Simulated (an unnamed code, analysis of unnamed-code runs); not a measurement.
**V_Br (site 2) in monolayer HgBr2: energy, spin and levels**

We look for the structure, spin, formation energy and gap states of neutral V_Br (site 2) in monolayer HgBr2. Model: a cell of 36 host atoms with 1 Br taken out.

Method: plane-wave PAW DFT, PBEsol and LDA; supercells relaxed in a periodic cell with vacuum, the primitive cell and the final single points with the Coulomb interaction cut along the normal, in the unnamed code.

**1. The starting structure**

The cell holds 35 atoms: 12 Hg and 23 Br. Cell: a = 13.966 Å, b = 13.966 Å, c = 33.000 Å, α = 90.0°, β = 90.0°, γ = 120.0°. It derives from HgBr2 (HgBr2 monolayer (from P3)), repeated 2×2×1. Vacuum lies along c. Nearest the centre at fractional (0.667, 0.500, 0.452): Hg27 at 2.81 Å, Hg28 at 2.81 Å, Hg21 at 2.81 Å, Br9 at 3.91 Å, Br30 at 3.91 Å, Br33 at 3.91 Å, Br31 at 4.03 Å, Br8 at 4.03 Å.

As a file:

```xyz
35
Lattice="13.9662 0.0000 0.0000 -6.9831 12.0951 0.0000 0.0000 0.0000 33.0000" Properties=species:S:1:pos:R:3
Hg    0.0000    0.0000   16.4993
Hg    3.4915    2.0158   16.5001
Hg    0.0000    4.0317   16.5007
Br    1.1639    2.0164   18.0703
Br   -1.1637    2.0152   14.9297
Br   -1.1644    6.0477   14.9297
Br    4.6549   -0.0002   18.0703
Br    2.3281    4.0321   14.9297
Br    4.6558    4.0313   18.0703
Hg   -3.4915    6.0475   16.4993
Hg    0.0000    8.0634   16.5001
Hg   -3.4915   10.0792   16.5007
Br   -2.3276    8.0639   18.0703
Br   -4.6552    8.0628   14.9297
Br   -4.6560   12.0952   14.9297
Br    1.1633    6.0473   18.0703
Br   -1.1634   10.0797   14.9297
Br    1.1643   10.0789   18.0703
Hg    6.9831    0.0000   16.4993
Hg   10.4746    2.0158   16.5001
Hg    6.9831    4.0317   16.5007
Br    8.1470    2.0164   18.0703
Br    5.8194    2.0152   14.9297
Br   11.6379   -0.0002   18.0703
Br    9.3112    4.0321   14.9297
Br   11.6389    4.0313   18.0703
Hg    3.4915    6.0475   16.4993
Hg    6.9831    8.0634   16.5001
Hg    3.4915   10.0792   16.5007
Br    4.6555    8.0639   18.0703
Br    2.3279    8.0628   14.9297
Br    2.3271   12.0952   14.9297
Br    8.1464    6.0473   18.0703
Br    5.8197   10.0797   14.9297
Br    8.1474   10.0789   18.0703
```

The cell's shortest repeat is 14.0 Å.

**2. The perfect sheet**

One layer is cut from the bulk crystal and relaxed, atoms and in-plane cell, with the Coulomb interaction cut along the normal so that the layer doesn't feel its images.

cell/input.yaml

```yaml
crystal:
  lattice:
    - [7.183842, 0.0, 0.0]
    - [-3.591921, 6.22139, 0.0]
    - [0.0, 0.0, 27.168649]
  atoms:
    - { symbol: Hg, position: [0.0, 0.0, 0.4920747] }
    - { symbol: Hg, position: [0.6666667, 0.3333333, 0.5013824] }
    - { symbol: Hg, position: [0.3333333, 0.6666667, 0.5066123] }
    - { symbol: Br, position: [0.325585, 0.321834, 0.5583144] }
    - { symbol: Br, position: [0.005264, 0.343841, 0.4416856] }
    - { symbol: Br, position: [0.338577, 0.994736, 0.4416856] }
    - { symbol: Br, position: [0.678166, 0.003751, 0.5583144] }
    - { symbol: Br, position: [0.656159, 0.661423, 0.4416856] }
    - { symbol: Br, position: [0.996249, 0.674415, 0.5583144] }
  periodic: [true, true, false]
basis:
  ecutwfc: 420
  xc_grid: 2
hamiltonian:
  xc: pbesol
  pseudopotentials: { kind: paw, paw: { folder: soft_1 }, xc_functional: pbe }
kpoints:
  mp_grid: { grid: [6, 6, 1] }
scf:
  occupations: { method: fermi_dirac, width: 0.02 }
  max_iter: 80
relax:
  f_tol: 0.005
  max_steps: 60
  cell: {}
output:
  forces: true
checkpoint:
  write: "../cell.run"
  compress: false
  write_wavefunctions: false
  write_every: 100000
```

Started as:

```bash
dft run input.yaml --threads 32 --pin off --max-ram 84787MiB --backend cuda --events-out ev --progress --plain --runs-dir out --max-vram 78GiB
```

Numbers of over 12 decimals in the logs are rounded to 6 here.

Log:

```text
Warning: crystal.periodic: the lattice vector that does not repeat stood 0.000° off the slab's normal, 27.169 Å along it as the deck builds it. The run solves the slab on a vector along the normal, 30 [...]
crystal.periodic: the lattice vector that does not repeat stood 0.000° off the slab's normal, 27.169 Å along it as the deck builds it. The run solves the slab on a vector along the normal, 30.137 Å lo [...]
Engine: dft, aarch64-unknown-linux-gnu
[...]
Pseudopotential: Hg, paw, valence charge 20, recommended cutoff 420 eV (normal), soft_1/Hg.paw
Pseudopotential: Br, paw, valence charge 7, recommended cutoff 420 eV (normal), soft_1/Br.paw
Functional definition: PBEsol
[...]
Crystal: 9 atoms, lattice volume = 1346.941 Å³
Basis set: ecut = 420 eV, 26273 PW (Γ), exchange–correlation on 100×100×432 points (8 copies of the dense FFT grid, shifted against one another)
Bands: 62, of which v1, the nominal top of the filled ones, is band 51 counted from 1 (50 counted from 0)
[...]
SCF 1 converged in 9 iterations: F = -57432.491213 eV  dr2 = 4.97e-8
[...]
SCF 6 converged in 10 iterations: F = -57432.673444 eV  dr2 = 4.09e-13
[...]
SCF 7 converged in 7 iterations: F = -57432.671663 eV  dr2 = 9.34e-12
[...]
SCF converged after 7 iterations
[...]
--- 2D stress c σ (N/m, compression-positive) ---
[...]
P = ½ c Tr σ = -0.0033 N/m
--- Band table (eV; the first three rows and the last of 8) ---
[...]
--- Relaxed structure (6 steps of the walk, 6 accepted, 1 SCFs on fresh bases) ---
[...]
```

Run time: 6.6 s. Hardware: 1 × NVIDIA GB200 with 32 threads of Arm Neoverse V2, shared host; peak memory 1.2 GiB.

The in-plane vectors went from 7.184 and 7.184 Å, as in the bulk, to 6.983 and 6.983 Å; the layer is 3.14 Å thick between its outer atoms.

**3. Does the sheet stay flat and symmetric?**

The defect-free supercell is relaxed from atoms displaced by 0.08 Å at random. A buckling or a charge-density wave of the sheet itself would otherwise be counted to the defect.

pristine.relax/input.yaml

```yaml
crystal:
  lattice:
    - [13.9661694402, 0.0, 0.0]
    - [-6.9830847201, 12.0950575288, 0.0]
    - [0.0, 0.0, 15.0]
  atoms:
    - { symbol: Hg, position: [0.0, 0.0, 0.4999557528] }
    - { symbol: Hg, position: [0.3333333333, 0.1666666667, 0.5000086193] }
    - { symbol: Hg, position: [0.1666666667, 0.3333333333, 0.5000461552] }
    - { symbol: Br, position: [0.1666954752, 0.1667129959, 0.6046871718] }
[... 26 atom lines left out ...]
    - { symbol: Br, position: [0.6666954752, 0.6667129959, 0.6046871718] }
    - { symbol: Br, position: [0.4999872359, 0.6666172928, 0.3953128282] }
    - { symbol: Br, position: [0.6666300568, 1.0000127641, 0.3953128282] }
    - { symbol: Br, position: [0.8332870041, 0.4999824793, 0.6046871718] }
    - { symbol: Br, position: [0.8333827072, 0.8333699432, 0.3953128282] }
    - { symbol: Br, position: [1.0000175207, 0.8333045248, 0.6046871718] }
basis:
  ecutwfc: 420
  xc_grid: 2
hamiltonian:
  xc: pbesol
  pseudopotentials: { kind: paw, paw: { folder: soft_1 }, xc_functional: pbe }
kpoints:
  mp_grid: { grid: [1, 1, 1] }
scf:
  occupations: { method: fermi_dirac, width: 0.01 }
  max_iter: 80
output:
  forces: true
relax:
  f_tol: 0.015
  max_steps: 100
  random_displacement: { amplitude: 0.08, seed: 6990 }
```

Log:

```text
[...]
Crystal: 36 atoms, lattice volume = 2533.824 Å³
Basis set: ecut = 420 eV, 49557 PW (Γ), exchange–correlation on 192×192×216 points (8 copies of the dense FFT grid, shifted against one another)
Bands: 245, of which v1, the nominal top of the filled ones, is band 204 counted from 1 (203 counted from 0)
[...]
k-points: 1
[...]
relax step   1: F+E_penalty+E_count = -229730.19449454 eV  Δ(F+E_penalty+E_count) = +0.000e0 eV  max|allowed force component| = 6.010e-1 eV/Å  Δτ_max = 0.0000 Å  (8 SCF iters, dr2 threshold 5.63e-6 eV [...]
[...]
SCF iter   2: F=—  HF=-229730.412949 eV  |F-HF|=—  |Δ(HF+E_count)|=   1.00e-1  Δρ=1.57e-3  dr2=4.29e-2  ethr=9.88e-5  ⟨swp⟩=4.0  Hψ=289  notcnv=0  defer=37
[...]
SCF iter   6: F=-229730.408722 eV  HF=-229730.408719 eV  |F-HF|=2.71e-6  |Δ(HF+E_count)|=   1.76e-5  Δρ=1.95e-5  dr2=1.03e-5  ethr=5.53e-9  ⟨swp⟩=4.0  Hψ=777  notcnv=0
[...]
SCF 4 converged in 4 iterations: F = -229730.572250 eV  dr2 = 1.72e-8
relax step   4: F+E_penalty+E_count = -229730.57224954 eV  Δ(F+E_penalty+E_count) = -1.230e-6 eV  max|allowed force component| = 1.345e-2 eV/Å  Δτ_max = 0.0000 Å  (4 SCF iters, accepted)
SCF converged after 4 iterations
[...]
--- Relaxed structure (4 steps of the walk, 4 accepted, 0 SCFs on fresh bases) ---
[...]
```

Wall time 2.6 s (1 × NVIDIA GB200 with 32 threads); peak memory 1.1 GiB.

At the zone centre alone the symmetric supercell lies within 4 meV an atom of the primitive cell's dense mesh.

It ends 0.002 eV above the symmetric cell, so the symmetric sheet is kept as the host.

**4. Band edges against the vacuum level**

With the interaction cut along the normal, the potential far from the sheet is the zero of energy, so band edges and defect states of different cells share one scale, as long as a cell has no dipole along the normal.

host/input.yaml

```yaml
crystal:
  lattice:
    - [6.9830847201, 0.0, 0.0]
    - [-3.4915423601, 6.0475287644, 0.0]
    - [0.0, 0.0, 33.0]
  atoms:
    - { symbol: Hg, position: [0.0, 0.0, 0.4999798876] }
    - { symbol: Hg, position: [0.6666666667, 0.3333333333, 0.5000039179] }
    - { symbol: Hg, position: [0.3333333333, 0.6666666667, 0.5000209796] }
    - { symbol: Br, position: [0.3333909503, 0.3334259917, 0.5475850781] }
    - { symbol: Br, position: [-2.55281e-05, 0.3332345855, 0.4524149219] }
    - { symbol: Br, position: [0.3332601136, 1.0000255281, 0.4524149219] }
    - { symbol: Br, position: [0.6665740083, -3.50414e-05, 0.5475850781] }
    - { symbol: Br, position: [0.6667654145, 0.6667398864, 0.4524149219] }
    - { symbol: Br, position: [1.0000350414, 0.6666090497, 0.5475850781] }
  periodic: [true, true, false]
basis:
  ecutwfc: 420
  xc_grid: 2
hamiltonian:
  xc: pbesol
  pseudopotentials: { kind: paw, paw: { folder: soft_1 }, xc_functional: pbe }
kpoints:
  mp_grid: { grid: [2, 2, 1] }
  band_path: { path: [VBM, CBM], npoints: 1 }
scf:
  occupations: { method: fixed }
  max_iter: 80
output:
  forces: true
  eigenvalues: true
  write_potential: true
  volumetric_format: npy
```

Log:

```text
[...]
Crystal: 9 atoms, lattice volume = 1393.603 Å³
Basis set: ecut = 420 eV, 27273 PW (Γ), exchange–correlation on 96×96×450 points (8 copies of the dense FFT grid, shifted against one another)
Bands: 62, of which v1, the nominal top of the filled ones, is band 51 counted from 1 (50 counted from 0)
[...]
k-points: 2 of 4
[...]
SCF iter   9: F=—  HF=-57432.643474 eV  |F-HF|=—  |Δ(HF+E_count)|=   2.96e-8  Δρ=2.59e-6  dr2=2.10e-7  ethr=9.80e-11  ⟨swp⟩=44.5  Hψ=1788  notcnv=0
SCF iter  10: F=-57432.643474 eV  HF=-57432.643474 eV  |F-HF|=4.53e-9  |Δ(HF+E_count)|=   4.43e-8  Δρ=8.77e-7  dr2=1.53e-8  ethr=9.80e-11  ⟨swp⟩=13.5  Hψ=1035  notcnv=0
SCF 1 converged in 10 iterations: F = -57432.643474 eV  dr2 = 1.53e-8
[...]
WARN: The input density's exchange-correlation potential varies sharply where the density is thin. Do not read a vacuum level from v_tot or v_xc, or from such a field of the output density. On a cell  [...]
SCF converged after 10 iterations
Free energy (F): -57432.643474 eV
[...]
Fermi energy:    -6.855508 eV
[...]
--- Forces (eV/Å), atoms counted from 1 ---
[...]
--- Band table (eV) ---
[...]
```

The job ended after 3.5 s (1 × NVIDIA GB200 with 32 threads; peak memory 1.8 GiB).

No search for the edges ended, so they are those of this mesh alone, and the true gap can be smaller. The valence top lies 6.86 eV and the conduction bottom 4.73 eV below the vacuum level: a gap of 2.13 eV.

[end of part 1 of 3]

[Logs are printed without paths, hosts, clocks, repeated set-up lines and the standing remarks that a program may print on its own settings, such as how far it seeks lower states.]

[Hosts, paths, dates, database ids (printed as entryN), source tags and the programs' standing remarks are cut or masked in the printed files.]

[Maps of the electrostatic potential energy from the unnamed code leave out the sawtooth potential of an applied field or a dipole correction, so their vacuum need not be flat.]
